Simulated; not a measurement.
**Screening in WO3 (P4/nmm)**

Wanted: ε∞ of WO3 (P4/nmm) from perturbation theory, a sum over states and the RPA step of G0W0, with cost.

Program: an electronic-structure code. Level of theory: linear response on LDA, plane waves, PAW. Results are calculated unless marked as measured.

This is a report of a sequence of runs, with most program output left out.

The database entry behind the starting cell lists a temperature of 1200 K, so it need not match the best structure at ambient conditions.

**1. Set-up**

It takes space group P4/nmm (No. 129, tetragonal). Conventional cell: a = 5.303 Å, b = 5.303 Å, c = 3.935 Å, α = 90.00°, β = 90.00°, γ = 90.00°. Nearest to W lie 6 O at 1.73 to 2.21 Å. Nearest to O lie 2 W at 1.89 Å. Nearest to O lie 2 W at 1.73 to 2.21 Å. Farther neighbours and most contacts between anions are not listed.

The cell and positions come from the Crystallography Open Database and are kept as given unless a step says otherwise. Spin-orbit coupling is left out unless a step names it. The default PAW set here is soft_2. Its files were made with PBE.

**2. Response to a homogeneous field**

ε∞ sets how strongly the crystal screens. Perturbation theory gives it with local fields and without a sum over empty bands.

This step: dielectric response by perturbation theory, LDA, plane waves, PAW.

The input, input.yaml:

```yaml
crystal:
  lattice:
    - [5.3031, 0.0, 0.0]
    - [0.0, 5.3031, 0.0]
    - [0.0, 0.0, 3.9348]
  atoms:
    - { symbol: W, position: [0.5, 0.0, 0.9336] }
    - { symbol: W, position: [0.0, 0.5, 0.0664] }
    - { symbol: O, position: [0.25, 0.75, 0.0] }
    - { symbol: O, position: [0.75, 0.75, 0.0] }
    - { symbol: O, position: [0.75, 0.25, 0.0] }
    - { symbol: O, position: [0.25, 0.25, 0.0] }
    - { symbol: O, position: [0.5, 0.0, 0.494] }
    - { symbol: O, position: [0.0, 0.5, 0.506] }
kpoints:
  mp_grid: { grid: [4, 4, 6] }
hamiltonian:
  xc: lda
scf:
  occupations: { method: fixed }
dielectric: {}
```

Started as:

```sh
dft run input.yaml --threads 3 --pin off --max-ram 64512MiB --backend cuda --events-out ev --progress --plain --runs-dir out --devices 1 --max-vram 24GiB  # rebuilt from the run's record
```

The job ended after 65 s (1 × NVIDIA H100 80GB HBM3 (shared by 3 runs) with 3 threads of AMD EPYC 7R13 (Zen 3), shared host; peak memory 2.6 GiB).

This step gave:

* stated error of ε∞: 0.046

One over ε∞ averages 0.16, under the quarter of exact exchange in PBE0, which by this rule of thumb may open the gap too far.

High-frequency dielectric tensor:

```
7.74 0.00 0.00
0.00 7.74 0.00
0.00 0.00 4.58
```

Born effective charge (e), principal values of the symmetric part by kind of site:

| atom | atoms with these values | low | middle | high | mean |
| --- | --- | --- | --- | --- | --- |
| W1 | 2 | 6.73 | 11.64 | 11.64 | 10.01 |
| O3 | 4 | -8.71 | -1.81 | -0.87 | -3.80 |
| O7 | 2 | -4.82 | -1.21 | -1.21 | -2.41 |

In full for O7:

```
-1.21  0.00  0.00
 0.00 -1.21  0.00
 0.00  0.00 -4.82
```

**3. Independent-particle spectrum**

The independent-particle spectrum shows where the oscillator strength lies, before excitons and local fields.

This step: independent-particle optics on LDA, plane waves, PAW.

Changes to input.yaml since step 2:

```diff
@@ -20,2 +20,4 @@
   occupations: { method: fixed }
-dielectric: {}
+  n_extra_bands: 75
+output:
+  optics: { e_range: [0, 25], de: 0.1, sigma: 0.2 }
```

Wall time 87 s (1 × NVIDIA H100 80GB HBM3 (shared by 3 runs) with 3 threads); peak memory 1.8 GiB.

This step gave:

| Item | Value |
| --- | --- |
| ε∞ without local fields (xx, yy, zz) | 7.986, 7.986, 5.819 |
| electrons in the f-sum (xx, yy, zz) | 48.85, 48.85, 49.13 |
| bands in the explicit sum (the static value is completed to all bands) | 107 |

The sum gives ε∞ = 7.99 and 5.82 without local fields.

The ε₂ has structure finer than the step of the table below, so its rows give means over 1 eV, whole bins alone (the curve runs from 0 to 25 eV). Peaks (eV: height): xx=yy 1.9: 5.65, 5.2: 8.80, 9.2: 5.08; zz 4.3: 7.63, 9.2: 5.97, 17.9: 1.87.

Independent particles, no local fields, Gaussian width 0.2 eV. ε₂ against photon energy; means over each step:

| photon energy (eV) | xx=yy | zz |
| --- | --- | --- |
| 1 | 0.125 | 1.2e-4 |
| 2 | 4.41 | 0.0180 |
| 3 | 6.07 | 1.33 |
| 4 | 7.59 | 6.30 |
| 5 | 7.72 | 6.46 |
| 6 | 2.16 | 4.87 |
| 7 | 1.48 | 3.42 |
| 8 | 2.42 | 4.17 |
| 9 | 4.54 | 5.51 |
| 10 | 3.02 | 3.19 |
| 11 | 1.77 | 1.79 |
| 12 | 1.45 | 1.35 |
| 13 | 1.62 | 1.85 |
| 14 | 1.50 | 1.90 |
| 15 | 1.22 | 1.31 |
| 16 | 0.961 | 0.916 |
| 17 | 1.10 | 0.957 |
| 18 | 1.65 | 1.62 |
| 19 | 1.52 | 1.29 |
| 20 | 1.32 | 0.985 |
| 21 | 1.26 | 1.11 |
| 22 | 1.09 | 1.02 |
| 23 | 1.01 | 0.842 |
| 24 | 1.01 | 0.910 |

The loss function has structure finer than the step of the table below, so its rows give means over 1 eV, whole bins alone (the curve runs from 0 to 25 eV). Peaks (eV: height): xx=yy 6.3: 1.55, 15.1: 0.686; zz 11.7: 0.716, 15.8: 0.904, 20.0: 1.06, 22.1: 1.05.

Independent particles, no local fields, Gaussian width 0.2 eV. Loss function against photon energy; means over each step:

| photon energy (eV) | xx=yy | zz |
| --- | --- | --- |
| 1 | 0.00124 | 3.1e-6 |
| 2 | 0.0425 | 3.8e-4 |
| 3 | 0.0585 | 0.0115 |
| 4 | 0.103 | 0.0645 |
| 5 | 0.119 | 0.120 |
| 6 | 0.525 | 0.188 |
| 7 | 0.207 | 0.198 |
| 8 | 0.188 | 0.177 |
| 9 | 0.182 | 0.169 |
| 10 | 0.339 | 0.293 |
| 11 | 0.564 | 0.546 |
| 12 | 0.572 | 0.647 |
| 13 | 0.513 | 0.438 |
| 14 | 0.549 | 0.511 |
| 15 | 0.670 | 0.753 |
| 16 | 0.595 | 0.833 |
| 17 | 0.400 | 0.505 |
| 18 | 0.396 | 0.470 |
| 19 | 0.583 | 0.688 |
| 20 | 0.615 | 0.844 |
| 21 | 0.663 | 0.607 |
| 22 | 0.823 | 0.898 |
| 23 | 0.765 | 0.809 |
| 24 | 0.878 | 0.725 |

Independent particles, no local fields, Gaussian width 0.2 eV. Table of ε₁ by photon energy:

| photon energy (eV) | xx=yy | zz |
| --- | --- | --- |
| 0 | 7.95 | 5.78 |
| 1 | 8.82 | 5.95 |
| 2 | 8.89 | 6.61 |
| 3 | 8.98 | 9.27 |
| 4 | 3.88 | 8.10 |
| 5 | 1.98 | 3.55 |
| 6 | -1.83 | 1.69 |
| 7 | 2.54 | 2.53 |
| 8 | 2.70 | 2.13 |
| 9 | 2.00 | 1.25 |
| 10 | -0.416 | -1.07 |
| 11 | 0.0647 | -0.298 |
| 12 | 0.641 | 0.453 |
| 13 | 0.680 | 0.917 |
| 14 | 0.717 | 0.369 |
| 15 | 0.563 | 0.149 |
| 16 | 0.802 | 0.461 |
| 17 | 1.22 | 0.995 |
| 18 | 1.23 | 0.715 |
| 19 | 0.529 | 0.421 |
| 20 | 0.738 | 0.286 |
| 21 | 0.615 | 0.855 |
| 22 | 0.346 | 0.224 |
| 23 | 0.560 | 0.588 |
| 24 | 0.322 | 0.663 |
| 25 | 0.339 | 0.290 |

**4. RPA screening from the G0W0 run**

Now the one-shot GW correction: screening in the RPA, then the self-energy of the levels asked for.

This step: G0W0 on LDA, plane waves, PAW.

input.yaml, the sections that differ from step 3:

```yaml
kpoints:
  mp_grid: { grid: [4, 4, 4] }
scf:
  occupations: { method: fixed }
gw:
  n_empty_bands: 993
  ecut_chi: 250.0
  qp_bands: [v2, c2]
  qp_kpoints: band_edges
  screening: { model: contour_deformation }
# crystal, hamiltonian: as in step 3
# output: removed
```

Wall time 86 s (1 × NVIDIA H100 80GB HBM3 (shared by 3 runs) with 3 threads); peak memory 4.7 GiB; 2.8 min of CPU time.

Numbers from this step:

```yaml
bands_summed: 1025
rpa_eps_infinity_on_this_mesh_eigenvalues: 4.645, 9.225, 9.225
plane_waves_in_the_screening_matrix: 979
g0w0_gap_on_the_mesh: 1.571 eV
k_of_the_valence_top: 0, 0, -0.5
k_of_the_conduction_bottom: 0, 0, 0
starting_gap_on_the_mesh: 0.5165 eV
least_direct_g0w0_gap_on_the_computed_points: 1.579 eV
```

The gap on the mesh goes from 0.52 eV to 1.57 eV, a correction of +1.05 eV. Between the two edge states, bare exchange in place of the xc potential would open the gap by 9.71 eV, and correlation takes back 8.66 eV.

Mean over the mesh in bins of 0.25 1/Å. Static inverse dielectric function, diagonal against length of q+G:

length of q+G (Å⁻¹), static inverse dielectric function, diagonal and a bar from the least value:
```
     0.30      0.176 
     0.52      0.252 ###
     0.99      0.388 ########
     1.26      0.474 ###########
     1.75      0.608 ################
     2.00      0.663 ##################
     2.49      0.748 #####################
     2.75      0.784 ######################
     3.26      0.837 ########################
     3.50      0.856 #########################
     4.00      0.887 ##########################
     4.25      0.900 ###########################
     4.75      0.922 ############################
     5.01      0.931 ############################
     5.50      0.946 ############################
     5.75      0.953 #############################
     6.25      0.964 #############################
     6.50      0.969 #############################
     7.00      0.977 ##############################
     7.25      0.980 ##############################
     7.75      0.986 ##############################
     7.99      0.988 ##############################
```

**5. The values together**

Times are wall times on 1 × NVIDIA H100 80GB HBM3 (shared by 3 runs) with 3 threads of AMD EPYC 7R13 (Zen 3), shared host, good to a factor of about two.

| method | mesh | ε∞, low | middle | high | mean | time |
| --- | --- | --- | --- | --- | --- | --- |
| perturbation theory (local fields and xc kernel) | 4×4×6 (response on 1200 points) | 4.58 | 7.74 | 7.74 | 6.69 | 65 s |
| sum over states (no local fields) | 4×4×6 | 5.82 | 7.99 | 7.99 | 7.26 | 87 s |
| RPA with local fields, on the GW mesh | 4×4×4 | 4.64 | 9.22 | 9.22 | 7.70 | 86 s |

**6. Summary of results**

| Quantity | Value |
| --- | --- |
| perturbation theory (local fields and xc kernel) | 4.58, 7.74, 7.74 |
| sum over states (no local fields) | 5.82, 7.99, 7.99 |
| RPA with local fields, on the GW mesh | 4.64, 9.22, 9.22 |

**Reading.** Mean Born effective charge: W1 10.01, O3 -3.80, O7 -2.41 e. The most distinct maxima of the ε₂ (xx=yy) lie at 1.9, 5.2 and 9.2 eV, the highest at 5.2 eV. Distinct peaks of the loss function (xx=yy) stand at 6.3 and 15.1 eV; the one at 6.3 eV is strongest. The sum without local fields gives 7.26 in the mean against 6.69 by perturbation theory; local fields lower ε∞ and the xc kernel gives part of it back, though the sum also carries the error of its own mesh. The RPA values on the 4×4×4 mesh average 1.15 times those of perturbation theory (means 7.70 and 6.69, which can hide unlike anisotropies). Without the xc kernel RPA should lie a little lower; it lies higher here. Perturbation theory sums its response on a denser mesh of its own, so the coarser sum of the GW run is the likely cause. LDA usually puts the gap too low, which tends to raise ε∞. Ions are clamped, so the lattice part of the static constant is not in these numbers.

[Paths, hosts, dates, memory and timing lines, banners, echoed tables and standing remarks are left out of the program output.]

[Logs are printed without paths, hosts, clocks, repeated set-up lines and the standing remarks that a program may print on its own settings, such as how far it seeks lower states.]

[Runs of the session that timed out or met a known fault of the program may be left out.]

[Cells called generated may have been cut or substituted from an entry of the Crystallography Open Database or the Materials Project.]

[Hosts, paths, dates, database ids (printed as entryN), source tags and the programs' standing remarks are cut or masked in the printed files.]
